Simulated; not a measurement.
# SiO2 (Ima2): the gap under strain at three levels, part 5 of 5

Aim: how the gap of SiO2 (Ima2) follows strain, by a semilocal functional, a hybrid and G0W0.

A semilocal functional, HSE06 and G0W0, plane waves, PAW. Known limits of the many-body steps: not at the basis limit.

So far. Step 21 (Biaxial in xy +1.0 %: HSE06): The gap stands +1.84 eV against LDA. Step 23 (Uniaxial along x -0.5 %: LDA): The gap is indirect, with the least direct gap 0.30 eV higher.

## (24) Uniaxial along x -0.5 %: G0W0

This step: G0W0 on LDA, plane waves, PAW; PAW set soft_1.

Input file input.yaml:

```yaml
crystal:
  lattice:
    - [-5.0829575, 3.97895, 2.47825]
    - [5.0829575, -3.97895, 2.47825]
    - [5.0829575, 3.97895, -2.47825]
  atoms:
    - { symbol: Si, position: [0.8578040194, 0.6029602503, 0.4604008225] }
    - { symbol: Si, position: [0.1425594279, 0.3974031969, 0.5395991775] }
    - { symbol: Si, position: [0.8578040194, 0.8974031969, 0.7548437691] }
    - { symbol: Si, position: [0.1425594279, 0.1029602503, 0.2451562309] }
    - { symbol: O, position: [0.8859332184, 0.7709786656, 0.2763971959] }
    - { symbol: O, position: [0.4945814697, 0.6095360225, 0.7236028041] }
    - { symbol: O, position: [0.8859332184, 0.1095360225, 0.6149545528] }
    - { symbol: O, position: [0.4945814697, 0.2709786656, 0.3850454472] }
    - { symbol: O, position: [0.9708649802, 0.791880309, 0.6789846712] }
    - { symbol: O, position: [0.1128956379, 0.291880309, 0.3210153288] }
    - { symbol: O, position: [0.0826615557, 0.5826615557, 0.5] }
    - { symbol: O, position: [0.0826615557, 0.0826615557, 0.0] }
kpoints:
  mp_grid: { grid: [4, 4, 4] }
hamiltonian:
  xc: lda
  pseudopotentials: { kind: paw, paw: { folder: soft_1 }, xc_functional: pbe }
scf:
  occupations: { method: fixed }
gw:
  n_empty_bands: 757
  ecut_chi: 140
  qp_bands: [v4, c4]
  qp_kpoints: band_edges
  screening: { model: contour_deformation }
```

Run with:

```sh
dft run input.yaml --threads 2 --pin off --max-ram 73728MiB --backend cuda --events-out ev --progress --plain --runs-dir out --devices 1 --max-vram 13GiB
```

Numbers of over 12 decimals in the logs are rounded to 6 here.

What it wrote:

```text
GPUs: using 1 of 1 available (devices: 1).
[...]
GPU FFT provider: cuFFT
GPU libraries: cuBLAS 13.8.2, cuFFT 12.4.0, cuSOLVER 12.3.4
Crystal: 12 atoms, lattice volume = 200.489 Å³
Basis set: ecut = 420 eV, 3937 PW (Γ)
Bands: 44, of which v1, the nominal top of the filled ones, is band 32 counted from 1 (31 counted from 0)
Symmetry: 4 space group operations
[...]
k-points: 18 of 64 (time reversal used)
[...]
0    36      8.9858    -8.2230    -3.7536   -14.0623  0.8560    11.1011    11.0714  root
[...]
17    33      7.2385    -6.5810    -3.0636   -11.2738  0.8708     8.8828     8.8677  root
    17    34      7.2944    -7.3869    -3.2883   -12.4424  0.8670     9.0798     9.0615  root
    17    35      7.9328    -4.7890    -2.6927    -8.8491  0.8832     9.3105     9.3002  root
    17    36      8.1472    -7.0180    -3.2463   -12.0634  0.8658     9.9661     9.9463  root
[key lines of the parts left out:]
SCF converged after 10 iterations
Free energy (F): -6890.597838 eV
Fermi energy:    -0.393452 eV
```

Wall time 1.7 min (1 × NVIDIA H100 80GB HBM3 (shared by 6 runs) with 2 threads of AMD EPYC 7R13 (Zen 3), shared host); peak memory 3.8 GiB.

This step gave:

```
bands summed                                 : 789
RPA ε∞ on this mesh (eigenvalues)            : 1.946, 2.006, 2.035
plane waves in the screening matrix          : 763
G0W0 gap on the mesh                         : 8.971 eV
k of the valence top                         : 0, -0.5, -0.5
k of the conduction bottom                   : 0, 0, 0
starting gap on the mesh                     : 5.746 eV
least direct G0W0 gap on the computed points : 9.318 eV
```

The gap on the mesh goes from 5.75 eV to 8.97 eV, a correction of +3.23 eV. Between the two edge states, bare exchange in place of the xc potential would open the gap by 10.09 eV, and correlation takes back 6.87 eV.

## (25) Uniaxial along x -0.5 %: HSE06

This step: DFT, HSE06, plane waves, PAW; PAW set soft_1.

Changes to input.yaml since step 24:

```diff
@@ -20,12 +20,21 @@
   mp_grid: { grid: [4, 4, 4] }
+  band_path:
+    path:
+      - [0.0, 0.0, 0.0]
+      - [0.5, -0.5, -0.5]
+      - [0.59833332, -0.59833332, -0.40166668]
+      - [0.40166668, -0.40166668, 0.40166668]
+      - [-0.30883604, -0.30883604, 0.30883604]
+      - [0.30883604, -0.69116396, -0.30883604]
+      - [0.0, -0.5, 0.0]
+      - [0.25, -0.75, 0.25]
+      - [0.0, -0.5, 0.5]
+    npoints: 1
 hamiltonian:
-  xc: lda
-  pseudopotentials: { kind: paw, paw: { folder: soft_1 }, xc_functional: pbe }
+  xc: hse06
+  pseudopotentials: { kind: paw, paw: { folder: soft_1 } }
 scf:
   occupations: { method: fixed }
-gw:
-  n_empty_bands: 757
-  ecut_chi: 140
-  qp_bands: [v4, c4]
-  qp_kpoints: band_edges
-  screening: { model: contour_deformation }
+  n_extra_bands: 8
+output:
+  eigenvalues: true
```

What it wrote:

```text
[...]
GPUs: using 1 of 1 available (devices: 1).
[...]
GPU FFT provider: cuFFT
GPU libraries: cuBLAS 13.8.2, cuFFT 12.4.0, cuSOLVER 12.3.4
Crystal: 12 atoms, lattice volume = 200.489 Å³
Basis set: ecut = 420 eV, 3937 PW (Γ)
Bands: 40, of which v1, the nominal top of the filled ones, is band 32 counted from 1 (31 counted from 0)
Symmetry: 4 space group operations
[...]
k-points: 18 of 64 (time reversal used)
[...]
Fermi energy:    -1.398829 eV
[...]
--- Band table (eV; the first three rows and the last of 18) ---
  k-point 0: bands = [... 28 lower, -2.2882, -2.0144, -1.8353, -1.7117, 6.1933, 9.7155, 9.7927, 10.1171, ... 4 higher]
  k-point 1: bands = [... 28 lower, -2.2521, -1.9869, -1.8106, -1.6259, 6.5740, 8.7978, 9.8827, 10.0150, ... 4 higher]
  k-point 2: bands = [... 28 lower, -2.0578, -2.0372, -1.7314, -1.5765, 7.4412, 7.6651, 9.8747, 10.1248, ... 4 higher]
  k-point 17: bands = [... 28 lower, -2.2965, -1.9349, -1.4951, -1.4689, 8.0589, 8.3238, 8.8074, 9.1624, ... 4 higher]
[key lines of the parts left out:]
Free energy (F): -7097.594937 eV
```

Elapsed: 58 s, on 1 × NVIDIA H100 80GB HBM3 (shared by 6 runs) with 2 threads; peak memory 1.7 GiB; 89 s of CPU time.

This step gave:

```yaml
gap: 7.592 eV
valence_top_at: k = (0.000, -0.500, 0.500)
conduction_bottom_at: Γ
least_direct_gap: 7.905 eV
```

The gap stands +1.85 eV against LDA.

## (26) Gaps under strain

Gaps in eV; G0W0 is the start's gap plus the shift on one mesh and one count of bands for all cells.

```
                 strain   LDA  G0W0@LDA  HSE06  change, LDA  change, G0W0@LDA  change, HSE06
             unstrained  5.74      8.97   7.59            -                 -              -
     hydrostatic +3.0 %  5.54      8.79   7.34       −0.208            −0.179         −0.252
     hydrostatic +0.5 %  5.72      8.96   7.56       −0.022            −0.016         −0.028
uniaxial along z -1.5 %  5.77      8.99   7.62       +0.022            +0.018         +0.029
   biaxial in xy +1.0 %  5.72      8.95   7.55       −0.027            −0.017         −0.035
uniaxial along x -0.5 %  5.75      8.97   7.59       +0.003            −0.001         +0.004
```

## (27) Results

| Item | Value |
| --- | --- |
| unstrained | LDA 5.74, G0W0@LDA 8.97, HSE06 7.59 eV |
| hydrostatic +3.0 % | LDA 5.54, G0W0@LDA 8.79, HSE06 7.34 eV |
| hydrostatic +0.5 % | LDA 5.72, G0W0@LDA 8.96, HSE06 7.56 eV |
| uniaxial along z -1.5 % | LDA 5.77, G0W0@LDA 8.99, HSE06 7.62 eV |
| biaxial in xy +1.0 % | LDA 5.72, G0W0@LDA 8.95, HSE06 7.55 eV |
| uniaxial along x -0.5 % | LDA 5.75, G0W0@LDA 8.97, HSE06 7.59 eV |

Hydrostatic +3.0 %: the G0W0@LDA gap changes by −0.18 eV. Hydrostatic +0.5 %: the G0W0@LDA gap changes by under 0.03 eV, which these settings can't resolve. Uniaxial along z -1.5 %: the G0W0@LDA gap changes by under 0.03 eV, which these settings can't resolve. Biaxial in xy +1.0 %: the G0W0@LDA gap changes by under 0.03 eV, which these settings can't resolve. The slope for hydrostatic strain is −0.060 eV for each per cent, between unstrained and hydrostatic +3.0 %. LDA misses the unstrained G0W0@LDA gap by −3.23 eV but its changes by 0.029 eV at most. HSE06 misses the unstrained G0W0@LDA gap by −1.38 eV but its changes by 0.073 eV at most. Levels are read on the mesh, at the zone's corners and at the band edges found on the unstrained path, so a valley that moves off them is missed. The count of screening plane waves jumps between cells, which leaves noise of a few hundredths of an eV in G0W0.

[Paths, hosts, dates, memory and timing lines, banners, echoed tables and standing remarks are left out of the program output.]

[Logs are printed without paths, hosts, clocks, repeated set-up lines and the standing remarks that a program may print on its own settings, such as how far it seeks lower states.]

[Runs of the session that timed out or met a known fault of the program may be left out.]

[Cells called generated may have been cut or substituted from an entry of the Crystallography Open Database or the Materials Project.]

[Hosts, paths, dates, database ids (printed as entryN), source tags and the programs' standing remarks are cut or masked in the printed files.]
